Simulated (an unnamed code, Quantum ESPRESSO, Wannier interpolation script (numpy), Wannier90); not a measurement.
**MgCd: spin Hall conductivity from Wannier functions**

Aim: the intrinsic spin Hall conductivity of MgCd and its change with filling.

Program: the unnamed code. Level of theory: PBE, plane waves, spinors with spin–orbit coupling; Wannier interpolation. Results are calculated unless marked as measured.

### Step 1. The starting structure

It takes space group Pm-3m (No. 221, cubic). The conventional cell has a = 3.473 Å, b = 3.473 Å, c = 3.473 Å, α = 90.00°, β = 90.00°, γ = 90.00°. Nearest to Mg lie 8 Cd at 3.01 Å. Nearest to Cd lie 8 Mg at 3.01 Å. Farther neighbours are not listed.

Coordinates:

```cif
data_structure
_symmetry_space_group_name_H-M 'Pm-3m'
_symmetry_Int_Tables_number 221
_cell_length_a 3.4731
_cell_length_b 3.4731
_cell_length_c 3.4731
_cell_angle_alpha 90.000
_cell_angle_beta 90.000
_cell_angle_gamma 90.000
_cell_volume 41.89
loop_
_atom_site_label
_atom_site_type_symbol
_atom_site_symmetry_multiplicity
_atom_site_Wyckoff_symbol
_atom_site_fract_x
_atom_site_fract_y
_atom_site_fract_z
_atom_site_occupancy
Mg1 Mg 1 b 0.50000 0.50000 0.50000 1
Cd1 Cd 1 a 0.00000 0.00000 0.00000 1
```

The cell is taken from the Materials Project. The cell comes from a database of computed structures and need not be a phase that has been made.

### Step 2. Self-consistent run

A spin Hall current needs spin–orbit coupling here, so the states are spinors from the start. The run fixes the density and the energy scale for the windows of the Wannier step. A path through the zone is solved too, as a test for the model.

The input, input.yaml:

```yaml
crystal:
  lattice:
    - [3.4730962, 0.0, 0.0]
    - [0.0, 3.4730962, 0.0]
    - [0.0, 0.0, 3.4730962]
  atoms:
    - { symbol: Mg, position: [0.5, 0.5, 0.5] }
    - { symbol: Cd, position: [0.0, 0.0, 0.0] }
kpoints:
  mp_grid: { grid: [6, 6, 6] }
  band_path:
    path:
      - [0.0, 0.0, 0.0]
      - [0.0, 0.5, 0.0]
      - [0.5, 0.5, 0.0]
      - [0.0, 0.0, 0.0]
      - [0.5, 0.5, 0.5]
      - [0.0, 0.5, 0.0]
    npoints: 15
scf:
  occupations: { method: fermi_dirac, width: 0.05 }
  n_extra_bands: 14
  max_iter: 120
  lower_state_search: "off"
hamiltonian:
  xc: pbe
  pseudopotentials: { kind: paw_fr, paw: { folder: soft_1 } }
magnetization:
  noncollinear: true
  spin_orbit: true
output:
  write_bands: true
  eigenvalues: true
checkpoint:
  write: ck
```

The run is started by

```console
> dft run input.yaml --threads 4 --pin off --max-ram 9216MiB --backend cpu --events-out ev --progress --plain --runs-dir out
```

Numbers of over 12 decimals in the logs are rounded to 6 here.

What it wrote:

```text
scf.n_extra_bands = 14 over 30 filled bands (N_el = 30.0): the run solves 44 bands
Engine: dft, x86_64-unknown-linux-gnu
Pseudopotentials: kind: paw_fr
Pseudopotential: Mg, paw, valence charge 10, recommended cutoff 420 eV (normal), soft_1/Mg.paw
Pseudopotential: Cd, paw, valence charge 20, recommended cutoff 420 eV (normal), soft_1/Cd.paw
Functional definition: PBE
  parameter kappa = 0.804
  parameter beta = 0.066725
  exchange = pbe_x(kappa = kappa, mu = beta*pi^2/3)
  correlation = pbe_c(beta = beta)
non-collinear run that drives no moment, with spin-orbit: no starting moment large enough to seed its density (crystal.atoms[].spin), no starting occupations that ask for one, no magnetisation constraint and no magnetic field, so the semilocal B_xc is pinned to zero
Crystal: 2 atoms, lattice volume = 41.894 Å³
Basis set: ecut = 420 eV, 799 PW (Γ)
Bands: 44, of which v1, the nominal top of the filled ones, is band 30 counted from 1 (29 counted from 0)
Symmetry: 48 space group operations + 48 with time reversal
Magnetic group: BNS 221.93 (UNI 1595), of the structure as read, at distance tolerance 3.5e-5 Å
k-points: 20 of 216
Projection manifold: j_resolved (fully-relativistic pseudo-atomic orbitals)
Non-local potential: Mg, projectors of the file, resolved by j, l = 0: 3, l = 1: 4, l = 2: 2
Non-local potential: Cd, projectors of the file, resolved by j, l = 0: 3, l = 1: 4, l = 2: 4, l = 3: 2
PAW form: soft (Blöchl's): semilocal exchange-correlation on the pseudo side does not see the compensation charge
PAW one-centre angular grid: Mg, 110 points (default); XC on 96 Gauss nodes
PAW one-centre angular grid: Cd, 590 points (default); XC on 64 Gauss nodes
Initial density: superposition of atomic densities (chi_scale 0.1, normalization cell, long waves kept (reshape's long-wave potential 0.00 eV rms))
Initial wavefunctions: pseudopotential atomic-orbital guess
Functional: x = pbe(κ = 0.804, μ = 0.219515), c = pbe(β = 0.066725)
SCF iter   1: F=—  HF=-10181.611383 eV  |F-HF|=—  |Δ(HF+E_count)|=         —  Δρ=4.56e-2  dr2=1.12e0  dr2_m=0.00e0 (ungated)  ethr=3.10e-3  |M|=0.00e0 ∫|m|=0.00e0 μB  |m|>n=0.0e0 m-floor=0.0e0 τ_xc=0.0e0  β_m=0.30  ⟨swp⟩=8.1  Hψ=2160  notcnv=0  defer=24
preconditioner: auto → Resta (q_TF=auto, 2.581 Å⁻¹)  ε∞=3.5  [insulator: Δε(μ)=0.310 eV  Ē_g=13.536 eV  σ=0.050 eV  W_gap=0.58  n_scr=18 (ndim 8)  ℏωp=21.5 eV  f_vac=0.000  D(μ)=1.10/eV (n_scr^D=6)  ε∞_Penn≈3.5]
spin=Noncollinear: Resta preconditioning applied to the charge; magnetization (m_x, m_y, m_z) channels mix plain (no charge-response kernel on spin).
SCF iter   2: F=—  HF=-10181.362020 eV  |F-HF|=—  |Δ(HF+E_count)|=   2.49e-1  Δρ=2.36e-2  dr2=3.30e-1  dr2_m=0.00e0 (ungated)  ethr=3.10e-3  |M|=0.00e0 ∫|m|=0.00e0 μB  |m|>n=0.0e0 m-floor=0.0e0 τ_xc=0.0e0  β_m=0.46  ⟨swp⟩=2.0  Hψ=602  notcnv=0  defer=120
SCF iter   3: F=—  HF=-10181.275341 eV  |F-HF|=—  |Δ(HF+E_count)|=   8.67e-2  Δρ=7.68e-3  dr2=1.91e-2  dr2_m=0.00e0 (ungated)  ethr=1.10e-3  |M|=0.00e0 ∫|m|=0.00e0 μB  |m|>n=0.0e0 m-floor=0.0e0 τ_xc=0.0e0  β_m=0.65  ⟨swp⟩=2.1  Hψ=596  notcnv=0  defer=120
SCF iter   4: F=—  HF=-10181.273815 eV  |F-HF|=—  |Δ(HF+E_count)|=   1.53e-3  Δρ=1.13e-3  dr2=4.54e-4  dr2_m=0.00e0 (ungated)  ethr=6.36e-5  |M|=0.00e0 ∫|m|=0.00e0 μB  |m|>n=0.0e0 m-floor=0.0e0 τ_xc=0.0e0  β_m=0.83  ⟨swp⟩=2.0  Hψ=852  notcnv=0  defer=124
SCF iter   5: F=—  HF=-10181.274055 eV  |F-HF|=—  |Δ(HF+E_count)|=   2.40e-4  Δρ=4.09e-4  dr2=5.90e-5  dr2_m=0.00e0 (ungated)  ethr=1.51e-6  |M|=0.00e0 ∫|m|=0.00e0 μB  |m|>n=0.0e0 m-floor=0.0e0 τ_xc=0.0e0  β_m=0.91  ⟨swp⟩=2.0  Hψ=486  notcnv=0  defer=124
SCF iter   6: F=—  HF=-10181.274050 eV  |F-HF|=—  |Δ(HF+E_count)|=   4.97e-6  Δρ=4.68e-5  dr2=8.57e-7  dr2_m=0.00e0 (ungated)  ethr=1.97e-7  |M|=0.00e0 ∫|m|=0.00e0 μB  |m|>n=0.0e0 m-floor=0.0e0 τ_xc=0.0e0  β_m=0.96  ⟨swp⟩=2.0  Hψ=516  notcnv=0  defer=124
SCF iter   7: F=-10181.274050 eV  HF=-10181.274050 eV  |F-HF|=2.41e-8  |Δ(HF+E_count)|=   4.21e-8  Δρ=9.32e-6  dr2=1.06e-8  dr2_m=0.00e0 (ungated)  ethr=3.33e-10  |M|=0.00e0 ∫|m|=0.00e0 μB  |m|>n=0.0e0 m-floor=0.0e0 τ_xc=0.0e0  ⟨swp⟩=10.3  Hψ=1842  notcnv=0
SCF 1 converged in 7 iterations: F = -10181.274050 eV  dr2 = 1.06e-8
  greatest PAW one-centre occupation: 1.000 electrons in one spin orbital (limit 2), on the Cd atom at site 1 (counted from 0), in its partial waves of l = 0
NSCF: frozen V_eff on 76 k-points
SCF converged after 7 iterations
Magnetization: |M| = 0.0000 μB,  M = (+0.0000, +0.0000, +0.0000) μB
Absolute magnetization: 0.0000 μB (∫|m|)
  site 0: m = (+0.0000, +0.0000, +0.0000) μB, |m| = 0.0000 μB  (R = 1.24 Å)
  site 1: m = (+0.0000, +0.0000, +0.0000) μB, |m| = 0.0000 μB  (R = 1.24 Å)
Free energy (F): -10181.274050 eV
Harris-Foulkes:  -10181.274050 eV  (|F-HF|=2.41e-8)
Internal energy: -10181.266329 eV  (E = F + TS)
E sigma→0 (E₀):  -10181.270189 eV
Entropy (-TS):   -0.007721 eV (-3.861 meV/atom)
Fermi energy:    10.880654 eV
--- Per-component energies (eV) ---
  E_band       = -779.960210
  E_kinetic    = 509.747818
  E_local      = -4853.915649  (includes V_loc(G=0)·N_el)
  E_nonlocal   = 312.620328
  E_hartree    = 2039.869437
  E_xc         = -183.841274
  E_vxc        = -231.374016  (∫ρ·V_xc dr)
  E_paw        = -4399.875777  (= ΣΔE_a)
  E_vpaw       = -596.777559  (= ΣTr[D̂ρ^β])
  E_aug_tail   = 0.000169  (compensation charges beyond the density's cutoff)
  E_ewald      = -3605.871380
  E_smearing   = -0.007721  (= −TS)
  E_closure    = -0.000000  (closes the sum)
  Σ components = -10181.274050   (vs F -10181.274050, Δ=0.00e0)
--- Band table (eV; the first three rows and the last of 20) ---
  k-point 0: bands = [... 26 lower, 2.5634, 2.5634, 14.4244, 14.4244, 14.7401, 14.7401, 14.7401, 14.7401, ... 10 higher]
  k-point 1: bands = [... 26 lower, 2.9413, 2.9413, 11.8711, 11.8711, 14.9349, 14.9349, 15.1477, 15.1477, ... 10 higher]
  k-point 2: bands = [... 26 lower, 4.1116, 4.1116, 8.6989, 8.6989, 16.0464, 16.0464, 16.2812, 16.2812, ... 10 higher]
  k-point 19: bands = [... 26 lower, 11.4377, 11.4377, 11.8023, 11.8023, 11.8023, 11.8023, 12.3164, 12.3164, ... 10 higher]
```

It took 4.5 s on 4 threads of Intel Xeon Platinum 8488C (Sapphire Rapids), shared host; peak memory 0.47 GiB; 16 s of CPU time.

The column dr2 measures how far the density is from self-consistency, as an energy; F and HF (Harris–Foulkes) agree once it is small.

Read from the output:

| Item | Value |
| --- | --- |
| Fermi energy | 10.88 eV |

The run, held to time reversal, converged; its Fermi energy lies at 10.88 eV on this program's zero.

### Step 3. Overlaps and projections

The dense sums are done on a tight-binding model made from this coarse mesh. The frozen window covers the Fermi energy, where the model has to be best; the outer window reaches high to give the trial orbitals states to project on.

Trial orbitals: Mg 3s, Mg 3p, Cd 5s, Cd 5p and Cd 4d (26 spinor functions). The windows are counted from the Fermi energy of the run before: outer to 32.7 eV above it, frozen to 2.9 eV.

input.yaml, the sections that differ from step 2:

```yaml
kpoints:
  mp_grid: { grid: [6, 6, 6] }
checkpoint:
  read: ck
output:
  wannier:
    kmesh: [4, 4, 4]
    projections:
      - { species: Mg, l: s, shell: 3 }
      - { species: Mg, l: p, shell: 3 }
      - { species: Cd, l: s, shell: 5 }
      - { species: Cd, l: p, shell: 5 }
      - { species: Cd, l: d, shell: 4 }
    seedname: w
    disentanglement: { window: [1.22, 43.62], frozen_window: [1.22, 13.74] }
# crystal, scf, hamiltonian, magnetization: as in step 2
```

What it wrote:

```text
Mg: the file doesn't list 3p, so it is added from the neutral free atom; the dataset's partial waves leave at most 1.3e-2 of an orbital's norm unspanned inside its sphere
Cd: the file doesn't list 5p, so it is added from the neutral free atom; the dataset's partial waves leave at most 4.7e-3 of an orbital's norm unspanned inside its sphere
[...]
Crystal: 2 atoms, lattice volume = 41.894 Å³
Basis set: ecut = 420 eV, 799 PW (Γ)
Bands: 44, of which v1, the nominal top of the filled ones, is band 30 counted from 1 (29 counted from 0)
[... 1 set-up line left out ...]
[...]
k-points: 20 of 216
Projection manifold: j_resolved (fully-relativistic pseudo-atomic orbitals)
[...]
Stability of the state it starts from, as read at its close in the noncollinear treatment: not read negative (Ritz values of 1 − χ₀K, real part plus size of imaginary part, from 0.97 to 1.2, by its mixing steps under the symmetry group of the SCF that read it)
[...]
iter 1 solved again at ethr=1.30e-7 eV; its pass at ethr=3.10e-3 eV (dr2=3.91e-5 eV) is discarded
SCF iter   1: F=—  HF=-10181.274050 eV  |F-HF|=—  |Δ(HF+E_count)|=         —  Δρ=9.31e-6  dr2=1.06e-8  dr2_m=0.00e0 (ungated)  ethr=1.30e-7  |M|=0.00e0 ∫|m|=0.00e0 μB  |m|>n=0.0e0 m-floor=0.0e0 τ_xc=0.0e0  β_m=0.30  ⟨swp⟩=3.8  Hψ=3309  notcnv=0  defer=2
eigensolver tolerance schedule: the retry pair's looser diagonalisation over-reported the residual by 3696.58 of it (diagonalisation noise at 0.18 of the residual, at the tolerance the schedule requests for it); recorded, not acted on — ethr = c·dr2/N_el stays at c = 1.0e-1
[...]
SCF iter   2: F=-10181.274050 eV  HF=-10181.274050 eV  |F-HF|=6.50e-9  |Δ(HF+E_count)|=   3.42e-7  Δρ=5.74e-6  dr2=4.61e-9  dr2_m=0.00e0 (ungated)  ethr=3.52e-11  |M|=0.00e0 ∫|m|=0.00e0 μB  |m|>n=0.0e0 m-floor=0.0e0 τ_xc=0.0e0  ⟨swp⟩=7.2  Hψ=1473  notcnv=0
SCF 1 converged in 2 iterations: F = -10181.274050 eV  dr2 = 4.61e-9
[...]
NSCF: frozen V_eff on 12 k-points
WARN: eigensolver did not converge in 4 slots of this pass, the one above among them; of largest residual over every band (k=0): 4 band(s) unlocked (lowest unlocked band 40, counted from 0; max residual 2.13e-3 eV among the unlocked bands, 2.13e-3 eV over every band); of lowest unlocked band (k=0): band 40
the Wannier pass solved 12 of the 64 points of its mesh, and has the states at the others by symmetry: states obtained by the crystal's operations at points that were solved too leave a residual of 4.89e-13 eV (read by the count's bands and the next), within 5.56e-6 eV
[...]
SCF converged after 2 iterations
Magnetization: |M| = 0.0000 μB,  M = (+0.0000, +0.0000, +0.0000) μB
Absolute magnetization: 0.0000 μB (∫|m|)
  site 0: m = (+0.0000, +0.0000, +0.0000) μB, |m| = 0.0000 μB  (R = 1.24 Å)
  site 1: m = (+0.0000, +0.0000, +0.0000) μB, |m| = 0.0000 μB  (R = 1.24 Å)
Free energy (F): -10181.274050 eV
[...]
Internal energy: -10181.266329 eV  (E = F + TS)
E sigma→0 (E₀):  -10181.270189 eV
Entropy (-TS):   -0.007721 eV (-3.861 meV/atom)
Fermi energy:    10.880655 eV
[...]
--- Band table (eV; the first three rows and the last of 20) ---
  k-point 0: bands = [... 26 lower, 2.5634, 2.5634, 14.4244, 14.4244, 14.7401, 14.7401, 14.7401, 14.7401, ... 10 higher]
  k-point 1: bands = [... 26 lower, 2.9413, 2.9413, 11.8711, 11.8711, 14.9349, 14.9349, 15.1477, 15.1477, ... 10 higher]
  k-point 2: bands = [... 26 lower, 4.1116, 4.1116, 8.6989, 8.6989, 16.0464, 16.0464, 16.2812, 16.2812, ... 10 higher]
  k-point 19: bands = [... 26 lower, 11.4377, 11.4377, 11.8023, 11.8023, 11.8023, 11.8023, 12.3164, 12.3164, ... 10 higher]
```

Wall time 9.2 s (4 threads); peak memory 0.58 GiB.

The run warns that some states missed the solver's threshold; the test on the path below shows whether that reached the model.

The run wrote the overlaps, projections and energies for the next step.

### Step 4. Sums over the zone

Now the model is summed over the zone. Several meshes show the convergence; the finer ones use the symmetry of the state to skip equivalent points.

A script picks the subspace from the projections, lowers the spread by a short descent, and takes spin and orbital operators from the orthonormalised projections. Pairs of states closer than 0.02 eV are damped in the spin and orbital sums (the key broadening serves the optics alone). Meshes are rounded to multiples of the Wannier mesh, and the results are averaged over the point group, which imposes its zeros and equalities. The tops of the windows are set anew from the energies on the Wannier mesh. The key l_leaves_out drops the listed p shells from the orbital operator. 

The input, berry.in:

```
seed = w
model = projections
fermi_energy = 10.88065
temperature = 300
threads = 4
electrons = 14
meshes = 28 28 28  60 60 60  92 92 92
reduce_mesh = true
outer_window = 1.22 41.08
frozen_window = 1.22 13.88
subspace_iterations = 15
spread_steps = 150
start = atomic
l_leaves_out = 2 4  # p shells of the metals
broadening = 0.1
bands_file = bands.tsv
path = 0 0 0  0 0.5 0  0.5 0.5 0  0 0 0  0.5 0.5 0.5  0 0.5 0
check_window = 1.5
```

The run is started by

```console
> python berry.py berry.in
```

What it wrote:

```text
Wannier interpolation of Berry-phase quantities

 bands 88, functions 26, k-points 64 (4 4 4), neighbours 6
 states in the outer window: 52 to 70; frozen: 12 to 24
 subspace: Omega_I = 24.1123 A^2 after 15 iterations; least singular value of the projections 1.45e-01; spread descent 26 steps; share on the trial orbitals 0.9882
 total spread 38.9388 A^2
   n      centre (A)                     spread (A^2)
   1    1.7365    1.7365    1.7365     2.0109
   2    1.7365    1.7365    1.7365     2.0109
   3    1.7365    1.7365    1.7365     1.9635
   4    1.7365    1.7365    1.7365     1.9635
   5    1.7365    1.7365    1.7365     1.9635
   6    1.7365    1.7365    1.7365     1.9635
[...]
sums are averaged over 96 operations of the point group (48 with time reversal)
 Fermi level of the model for 14 electrons at 300 K: 10.7956 eV (-85 meV from the typed one)

 bands on the path within 1.5 eV of the Fermi level: miss against the run's own, r.m.s. 157.4 meV, largest 394 meV (270 levels)
 model ready after 6 s

 anomalous Hall conductivity at the Fermi level (S/cm)
   mesh            T = 0: yz          zx          xy    |  T: yz          zx          xy       seconds   points summed
   28   28   28          0.0         0.0         0.0  |         0.0         0.0         0.0      10.1     21952
   60   60   60          0.0         0.0         0.0  |         0.0         0.0         0.0       2.9      7680
   92   92   92          0.0         0.0         0.0  |         0.0         0.0         0.0       7.8     23296
 mesh 28 28 28: spin Hall z:xy x:yz y:zx      -1.7      -1.7      -1.7; orbital      74.2      74.2      74.2; Nernst   0.000   0.000   0.000
 mesh 60 60 60: spin Hall z:xy x:yz y:zx       9.0       9.0       9.0; orbital      75.3      75.3      75.3; Nernst   0.000   0.000   0.000
 mesh 92 92 92: spin Hall z:xy x:yz y:zx       5.4       5.4       5.4; orbital      75.1      75.1      75.1; Nernst   0.000   0.000   0.000
 largest part removed by the averaging on the shifted mesh 28 28 28 (noise of model and mesh): ahc 0, shc 8, ohc 4

 at the Fermi level, T = 300 K: states below 14.000, density of states 0.649 /eV a cell
[...]
plasma energies xx yy zz (eV):    8.712    8.712    8.712
[...]
spin Hall conductivity ((hbar/e) S/cm); rows current, columns field
   x         0.0        0.0        0.0
             0.0        0.0        5.4
             0.0       -5.4        0.0
   y         0.0        0.0       -5.4
             0.0        0.0        0.0
             5.4        0.0        0.0
   z         0.0        5.4        0.0
            -5.4        0.0        0.0
             0.0        0.0        0.0
 orbital (atom-centred) Hall conductivity ((hbar/e) S/cm); rows current, columns field
   x         0.0        0.0        0.0
             0.0        0.0       75.1
             0.0      -75.1        0.0
   y         0.0        0.0      -75.1
             0.0        0.0        0.0
            75.1        0.0        0.0
   z         0.0       75.1        0.0
           -75.1        0.0        0.0
             0.0        0.0        0.0
[...]
done after 27 s
```

Elapsed: 27 s, on 4 threads; peak memory 0.28 GiB; 92 s of CPU time.

The model misses the run's bands near the Fermi energy by more than 50 meV r.m.s. or 400 meV, so its sums are not taken as properties.

Read from the output:

```yaml
least_singular_value_of_the_projections: 0.1447
miss_along_the_path_near_the_fermi_energy_r_m_s: 0.1574 eV
miss_along_the_path_near_the_fermi_energy_largest: 0.3939 eV
```

### Step 5. What came out

```
Hall conductivities : none obtained
```

What this shows: No Hall value is taken from this chain: the model missed its limits, as told above.

[Logs and program files are shortened in this print: banners, set-up blocks, solver, clock and traceback lines can be left out without a mark of their own.]

[Logs are printed without paths, hosts, clocks, repeated set-up lines and the standing remarks that a program may print on its own settings, such as how far it seeks lower states.]

[Hosts, paths, dates, database ids (printed as entryN), source tags and the programs' standing remarks are cut or masked in the printed files.]

[Where a cell is said to come from a database of computed structures, the database is the Materials Project.]

[Lattice constants of own cells that a recipe calls measured were typed without a cited source.]

[This study's Quantum ESPRESSO runs used version 7.5.]
